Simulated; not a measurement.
# Quasi-harmonic thermodynamics of Be2C (Fm-3m), part 2 of 3

How much does Be2C expand with temperature?

Experimental results on record:
- heat capacity C_P per formula unit 43.3 J/mol/K near room temperature (given in “High-Throughput Prediction of Finite-Temperature Properties using the Quasi-Harmonic Approximation”, 2016, arXiv:1603.06924)

DFT LDA, scalar-relativistic, plane waves, PAW.

So far. Step 2 (Probe on a coarse mesh): The start is under -8.7 GPa at this level and looks like an insulator or semiconductor on this mesh. The relaxed cell has a = 4.268 Å (conventional setting).

The database entry behind the starting cell differs from later determinations by our own check (0.1 to 0.3 % short, probably kX units), so it need not match the best structure at ambient conditions.

**5. Tight relaxation**

The relaxation is repeated with tighter thresholds on force and stress, since phonons are sensitive to what is left; a change of mesh or smearing in the input moves the cell too.

input.yaml

```yaml
crystal:
  lattice:
    - [0.0, 2.1341359493, 2.1341359493]
    - [2.1341359493, 0.0, 2.1341359493]
    - [2.1341359493, 2.1341359493, 0.0]
  atoms:
    - { symbol: Be, position: [0.25, 0.25, 0.25] }
    - { symbol: Be, position: [0.75, 0.75, 0.75] }
    - { symbol: C, position: [0.0, 0.0, 0.0] }
kpoints:
  mp_grid: { grid: [12, 12, 12] }
hamiltonian:
  xc: lda
scf:
  occupations: { method: fixed }
output:
  forces: true
  stress: true
  eigenvalues: true
relax:
  adjacent_minimum: "off"
  f_tol: 0.001
  max_steps: 60
  cell: { stress_tol: 0.01 }
```

Launch:

```
> dft run input.yaml --threads 4 --pin off --max-ram 16384MiB --backend cpu --events-out ev --progress --plain --runs-dir out
```

Numbers of over 12 decimals in the logs are rounded to 6 here.

The program printed:

```text
[...]
Crystal: 3 atoms, lattice volume = 19.440 Å³
Basis set: ecut = 420 eV, 339 PW (Γ)
Bands: 8, of which v1, the nominal top of the filled ones, is band 4 counted from 1 (3 counted from 0)
Symmetry: 48 space group operations
[...]
k-points: 72 of 1728
[...]
--- Band table (eV; the first three rows and the last of 72) ---
[...]
--- Relaxed structure (1 steps of the walk, 1 accepted, 1 SCFs on fresh bases) ---
[...]
cell:  # Å, volume = 19.4400 Å³
    - [0.0, 2.1341359493, 2.1341359493]
    - [2.1341359493, 0.0, 2.1341359493]
    - [2.1341359493, 2.1341359493, 0.0]
  atoms:
    - { symbol: Be, position: [0.25, 0.25, 0.25] }
    - { symbol: Be, position: [0.75, 0.75, 0.75] }
    - { symbol: C, position: [0.0, 0.0, 0.0] }
[key lines of the parts left out:]
SCF converged after 4 iterations
Free energy (F): -420.356904 eV
Fermi energy:    9.860406 eV
P = ⅓ Tr σ = 0.0045 GPa (0.045 kbar)
```

The job ended after 0.77 s (4 threads of Arm Neoverse V1, shared host; peak memory 0.27 GiB; 2.4 s of CPU time).

Little changed from the start: no atom moved by 0.005 Å and no cell edge by 0.1 %.

This step gave:

| Item | Value |
| --- | --- |
| pressure | 0.004466 GPa |

The residual pressure is 0.0045 GPa, small enough for phonons.

**6. A new level, relaxed again**

The functional, the potentials or the cutoff change, so the crystal is relaxed again at the new setting.

Edit input.yaml of step 5 so:

```diff
@@ -19,2 +19,4 @@
   eigenvalues: true
+basis:
+  ecutwfc: 550.0
 relax:
```

A higher cutoff as a rule lowers the total energy; the question is whether the property still moves.

The program printed:

```text
[...]
Crystal: 3 atoms, lattice volume = 19.440 Å³
Basis set: ecut = 550 eV, 537 PW (Γ)
Bands: 8, of which v1, the nominal top of the filled ones, is band 4 counted from 1 (3 counted from 0)
Symmetry: 48 space group operations
[...]
k-points: 72 of 1728
[...]
--- Band table (eV; the first three rows and the last of 72) ---
[...]
--- Relaxed structure (1 steps of the walk, 1 accepted, 1 SCFs on fresh bases) ---
[...]
cell:  # Å, volume = 19.4400 Å³
    - [0.0, 2.1341359493, 2.1341359493]
    - [2.1341359493, 0.0, 2.1341359493]
    - [2.1341359493, 2.1341359493, 0.0]
  atoms:
    - { symbol: Be, position: [0.25, 0.25, 0.25] }
    - { symbol: Be, position: [0.75, 0.75, 0.75] }
    - { symbol: C, position: [0.0, 0.0, 0.0] }
[key lines of the parts left out:]
SCF converged after 4 iterations
Free energy (F): -420.361077 eV
Fermi energy:    9.858227 eV
P = ⅓ Tr σ = -0.0037 GPa (-0.037 kbar)
```

Elapsed: 0.83 s, on 4 threads; peak memory 0.29 GiB.

Little changed from the start: no atom moved by 0.005 Å and no cell edge by 0.1 %.

Numbers from this step:

* pressure: -0.003702 GPa
* gap on the k-mesh: 1.207 eV

The residual pressure is -0.0037 GPa, small enough for phonons.

**7. The quasi-harmonic study**

The study relaxes the crystal at several strains, solves the phonons on some of them and minimises the free energy at each temperature (static energy, vibrations, the electrons in a metal, and PV under a set pressure); the q-mesh sets how far the force constants reach.

input.yaml, the sections that differ from step 6:

```yaml
output:
  eigenvalues: true
phonons:
  method: dfpt
  qmesh: [4, 4, 4]
  temperatures: { t_max: 1200.0, t_step: 50 }
  thermal_expansion: {}
# crystal, kpoints, hamiltonian, scf, basis: as in step 6
# relax: removed
```

The program printed:

```text
Warning: phonons: the dynamical matrix that this run interpolates holds no multipole term above the dipole-dipole one, and a site of this crystal is no centre of inversion, so its interpolated transverse optical and acoustic branches and sound speeds can stay off near Gamma, and the density of states and the thermodynamics with them. What a run solves at a wave vector of phonons.qpoints, Gamma apart, where the deck admits one, is free of this, and under fd what a larger phonons.supercell samples
[...]
Crystal: 3 atoms, lattice volume = 19.440 Å³
Basis set: ecut = 550 eV, 537 PW (Γ), exchange–correlation on 48×48×48 points (8 copies of the dense FFT grid, shifted against one another)
Bands: 8, of which v1, the nominal top of the filled ones, is band 4 counted from 1 (3 counted from 0)
Symmetry: 48 space group operations
[...]
k-points: 72 of 1728
[...]
SCF iter   1: F=—  HF=-420.362385 eV  |F-HF|=—  |Δ(HF+E_count)|=         —  Δρ=4.78e-3  dr2=2.29e-3  ethr=1.77e-3  ⟨swp⟩=4.6  Hψ=3926  notcnv=0  defer=98
[...]
SCF iter   7: F=-420.361080 eV  HF=-420.361080 eV  |F-HF|=5.68e-14  |Δ(HF+E_count)|=  2.44e-11  Δρ=2.63e-8  dr2=4.61e-14  ethr=1.00e-12  ⟨swp⟩=5.9  Hψ=2831  notcnv=0
SCF 1 converged in 7 iterations: F = -420.361080 eV  dr2 = 4.61e-14
[...]
relax step   1: F+E_penalty+E_count = -420.36107965 eV  Δ(F+E_penalty+E_count) = +0.000e0 eV  max|allowed force component| = 1.542e-17 eV/Å  Δτ_max = 0.0000 Å  (7 SCF iters, accepted)
SCF converged after 7 iterations
Free energy (F): -420.361080 eV
[...]
Internal energy: -420.361080 eV  (E = F + TS)
E sigma→0 (E₀):  -420.361080 eV
Fermi energy:    9.858226 eV
[...]
--- Stress (GPa, compression-positive) ---
       -0.003675       0.000000       0.000000
       -0.000000      -0.003675      -0.000000
        0.000000      -0.000000      -0.003675
  P = ⅓ Tr σ = -0.0037 GPa (-0.037 kbar)
--- Band table (eV; the first three rows and the last of 72) ---
[...]
── thermal expansion: 3 new cells, 3 in all ──
thermal expansion: relaxation of cell 2
thermal expansion: relaxation of cell 3
── thermal expansion: 2 new cells, 5 in all ──
thermal expansion: relaxation of cell 4
thermal expansion: lower-state search of cell 4
thermal expansion: electrons of cell 4
thermal expansion: phonons of cell 4
thermal expansion: relaxation of cell 5
thermal expansion: electrons of cell 1
thermal expansion: electrons of cell 2
thermal expansion: electrons of cell 3
thermal expansion: electrons of cell 5
thermal expansion: phonons of cell 5
── thermal expansion: 6 new cells, 11 in all ──
thermal expansion: relaxation of cell 6
thermal expansion: relaxation of cell 7
thermal expansion: relaxation of cell 8
thermal expansion: relaxation of cell 9
thermal expansion: relaxation of cell 10
thermal expansion: relaxation of cell 11
thermal expansion: electrons of cell 6
thermal expansion: electrons of cell 7
thermal expansion: electrons of cell 8
thermal expansion: electrons of cell 9
thermal expansion: electrons of cell 10
thermal expansion: electrons of cell 11
thermal expansion: phonons of cell 6
thermal expansion: phonons of cell 7
thermal expansion: phonons of cell 8
--- Relaxed structure (1 steps of the walk, 1 accepted, 0 SCFs on fresh bases) ---
  F+E_penalty+E_count = -420.36107965 eV   max|allowed force component| = 1.542e-17 eV/Å
  atoms:
    - { symbol: Be, position: [0.25, 0.25, 0.25] }
    - { symbol: Be, position: [0.75, 0.75, 0.75] }
    - { symbol: C, position: [0.0, 0.0, 0.0] }
--- Thermal expansion: 11 cells in 3 rounds, 0 GPa ---
  no lower state was reached at cell 4
  without vibrations: a 3.01811, b 3.01811, c 3.01811 Å, V 19.4397 Å³, B 216.95 GPa
  at 0 K: a 3.03515, b 3.03515, c 3.03515 Å, V 19.7708 Å³, B 209.33 GPa
  zero-point expansion: a +0.565, b +0.565, c +0.565, V +1.703 %
      T/K        a/Å        b/Å        c/Å       V/Å³ | expansion of a, b, c, V (1e-6/K)   | that of V in the mean from 25 °C | C_P, C_V (J/mol K of the cell) | B_T, B_S (GPa)
     0.00    3.03515    3.03515    3.03515    19.7708 |    0.00    0.00    0.00    0.00 |    6.96 |     0.000     0.000 |   209.33   209.33
   150.00    3.03534    3.03534    3.03534    19.7745 |    1.75    1.75    1.75    5.24 |   12.75 |    10.098    10.087 |   208.99   209.20
   298.15    3.03725    3.03725    3.03725    19.8119 |    6.58    6.58    6.58   19.74 |       - |    37.890    37.604 |   206.54   208.11
   400.00    3.03965    3.03965    3.03965    19.8590 |    8.80    8.80    8.80   26.40 |   23.34 |    50.547    49.867 |   204.04   206.83
   550.00    3.04416    3.04416    3.04416    19.9475 |   10.77   10.77   10.77   32.30 |   27.17 |    61.330    59.953 |   199.91   204.51
   700.00    3.04937    3.04937    3.04937    20.0501 |   11.96   11.96   11.96   35.87 |   29.91 |    67.324    65.198 |   195.51   201.89
   850.00    3.05505    3.05505    3.05505    20.1623 |   12.80   12.80   12.80   38.41 |   32.04 |    71.083    68.176 |   190.94   199.08
  1000.00    3.06108    3.06108    3.06108    20.2819 |   13.48   13.48   13.48   40.45 |   33.80 |    73.727    70.004 |   186.22   196.12
  1150.00    3.06742    3.06742    3.06742    20.4082 |   14.09   14.09   14.09   42.28 |   35.33 |    75.782    71.200 |   181.38   193.05
  1200.00    3.06960    3.06960    3.06960    20.4517 |   14.29   14.29   14.29   42.87 |   35.81 |    76.388    71.507 |   179.74   192.01
  the static fit leaves 0.000 meV an atom of the energies and, of the stresses, 0.000 GPa of each cell's largest along a strain (root mean squares over the cells), whose Pulay part it has at -0.014 GPa
  vibrations' free energy: its fit leaves 0.0001 meV an atom at the most
  the electrons' free energy at temperature is in it; its fit leaves 0.0000 meV an atom at the most
  free energies summed between the sampled wave vectors
  estimated error of the fitted expansion in any direction: up to 0.017e-6/K, at 1200 K (an estimate, not a bound: it was exceeded on models of known expansion)
  by sums over the sampled wave vectors an expansion of the volume parts by up to 0.24e-6/K
  by a static energy of one degree less an expansion of the volume parts by up to 0.02e-6/K
  band gaps on the cells' k-points are 1.159 to 1.222 eV
```

Run time: 6.3 min. Hardware: 4 threads; peak memory 1.2 GiB.

Numbers from this step:

```yaml
pressure: -0.003675 GPa
volume_expansion_coefficient_at_298_k: 19.74 1e-6/K
c_p_at_298_k: 12.63 J/mol-atom/K
entropy_at_298_k: 6.279 J/mol-atom/K
isothermal_bulk_modulus_at_298_k: 206.5 GPa
grueneisen_parameter_at_298_k: 1.294
volume_at_298_k: 6.604 Å³/atom
principal_linear_expansion_coefficients_at_298_k: 6.581, 6.581, 6.581 1e-6/K
```

Strained cells of the study; zero-point energy where phonons were solved; the pressures are stresses at a fixed cutoff and can carry an offset from the finite basis. Expansion cells, by row:

```
cell  |a| (Å)  |b| (Å)  |c| (Å)  V (Å³/atom)  E - E_lowest (meV/atom)  pressure, compression positive (GPa)  gap (eV)  zero-point energy (meV/atom)
   1    3.018    3.018    3.018         6.48                        0                                -0.018     1.207                             -
   2    3.042    3.042    3.042        6.637                    2.481                                -4.991     1.195                             -
   3    2.994    2.994    2.994        6.327                    2.533                                 5.388     1.219                             -
   4    3.018    3.018    3.018        6.481                        0                                -0.044     1.207                         118.9
   5    3.033    3.033    3.033        6.579                    0.993                                -3.205     1.199                         116.7
   6    3.052    3.052    3.052        6.704                    4.977                                -6.959     1.189                           114
   7     3.07     3.07     3.07        6.818                    11.07                                -10.11     1.181                         111.5
   8    3.087    3.087    3.087        6.934                     19.5                                -13.08     1.172                         109.1
   9    2.988    2.988    2.988         6.29                    3.949                                 6.791     1.222                             -
  10    3.003    3.003    3.003        6.385                    0.971                                 3.285     1.214                             -
  11    3.112    3.112    3.112        7.102                    35.25                                -16.96     1.159                             -
```

Quasi-harmonic; a, b, c are the run's own cell vectors. Expansion, by row:

```
T (K)  a (Å)  b (Å)  c (Å)  alpha (deg)  beta (deg)  gamma (deg)  cell volume (Å³/cell)  alpha_a (1e-6/K)  alpha_b (1e-6/K)  alpha_c (1e-6/K)  alpha_V (1e-6/K)  C_P (J/mol-atom/K)  C_V (J/mol-atom/K)  S (J/mol-atom/K)  B_T (GPa)  B_S (GPa)  Grueneisen  extrapolation  fit error (1e-6/K)
    0  3.035  3.035  3.035           60          60           60                  19.77                 0                 0                 0                 0                   0                   0                 0      209.3      209.3           -              0                   0
   50  3.035  3.035  3.035           60          60           60                  19.77              0.03              0.03              0.03              0.09               0.067               0.067              0.02      209.3      209.3       1.147              0                   0
  100  3.035  3.035  3.035           60          60           60                  19.77              0.47              0.47              0.47              1.42               0.933               0.933             0.249      209.3      209.3       1.265              0                   0
  150  3.035  3.035  3.035           60          60           60                  19.77              1.75              1.75              1.75              5.24               3.366               3.362              1.04        209      209.2       1.294              0                   0
  200  3.036  3.036  3.036           60          60           60                  19.78              3.47              3.47              3.47             10.41               6.658                6.64             2.451      208.4        209       1.297              0                   0
  250  3.036  3.036  3.036           60          60           60                   19.8              5.17              5.17              5.17              15.5               9.915               9.865             4.293      207.5      208.6       1.296              0                   0
298.1  3.037  3.037  3.037           60          60           60                  19.81              6.58              6.58              6.58             19.74               12.63               12.54             6.279      206.5      208.1       1.294              0                   0
  300  3.037  3.037  3.037           60          60           60                  19.81              6.63              6.63              6.63             19.89               12.72               12.63             6.357      206.5      208.1       1.294              0                   0
  350  3.038  3.038  3.038           60          60           60                  19.83              7.83              7.83              7.83             23.49               15.02               14.86             8.497      205.3      207.5       1.292              0                   0
  400   3.04   3.04   3.04           60          60           60                  19.86               8.8               8.8               8.8              26.4               16.85               16.62             10.63        204      206.8       1.292              0                0.01
  450  3.041  3.041  3.041           60          60           60                  19.89              9.58              9.58              9.58             28.75               18.31               18.01              12.7      202.7      206.1       1.292              0                0.01
  500  3.043  3.043  3.043           60          60           60                  19.92             10.23             10.23             10.23             30.69               19.49               19.11             14.69      201.3      205.3       1.293              0                0.01
  550  3.044  3.044  3.044           60          60           60                  19.95             10.77             10.77             10.77              32.3               20.44               19.98             16.59      199.9      204.5       1.294              0                0.01
  600  3.046  3.046  3.046           60          60           60                  19.98             11.22             11.22             11.22             33.66               21.23               20.69             18.41      198.5      203.7       1.295              0                0.01
  650  3.048  3.048  3.048           60          60           60                  20.01             11.61             11.61             11.61             34.84               21.89               21.26             20.13        197      202.8       1.297              0                0.01
  700  3.049  3.049  3.049           60          60           60                  20.05             11.96             11.96             11.96             35.87               22.44               21.73             21.78      195.5      201.9       1.299              0                0.01
  750  3.051  3.051  3.051           60          60           60                  20.09             12.27             12.27             12.27              36.8               22.92               22.12             23.34        194        201       1.301              0                0.01
  800  3.053  3.053  3.053           60          60           60                  20.12             12.54             12.54             12.54             37.63               23.33               22.45             24.84      192.5        200       1.303              0                0.01
  850  3.055  3.055  3.055           60          60           60                  20.16              12.8              12.8              12.8             38.41               23.69               22.73             26.26      190.9      199.1       1.306              0                0.01
  900  3.057  3.057  3.057           60          60           60                   20.2             13.04             13.04             13.04             39.13               24.02               22.96             27.62      189.4      198.1       1.309              0                0.01
  950  3.059  3.059  3.059           60          60           60                  20.24             13.27             13.27             13.27             39.81               24.31               23.16             28.93      187.8      197.1       1.311              0                0.01
 1000  3.061  3.061  3.061           60          60           60                  20.28             13.48             13.48             13.48             40.45               24.58               23.34             30.18      186.2      196.1       1.314              0                0.01
 1050  3.063  3.063  3.063           60          60           60                  20.32             13.69             13.69             13.69             41.08               24.82               23.49             31.39      184.6      195.1       1.317              0                0.01
 1100  3.065  3.065  3.065           60          60           60                  20.37              13.9              13.9              13.9             41.69               25.05               23.62             32.55        183      194.1       1.321              0                0.01
 1150  3.067  3.067  3.067           60          60           60                  20.41             14.09             14.09             14.09             42.28               25.26               23.73             33.67      181.4      193.1       1.324              0                0.01
 1200   3.07   3.07   3.07           60          60           60                  20.45             14.29             14.29             14.29             42.87               25.46               23.84             34.75      179.7        192       1.327              0                0.02
```

(Continued in part 3 of 3.)

[Logs are printed without paths, hosts, clocks, repeated set-up lines and the standing remarks that a program may print on its own settings, such as how far it seeks lower states.]

[Hosts, paths, dates, database ids (printed as entryN), source tags and the programs' standing remarks are cut or masked in the printed files.]

[A step with changed settings may run another functional than the one named; its input shows which.]
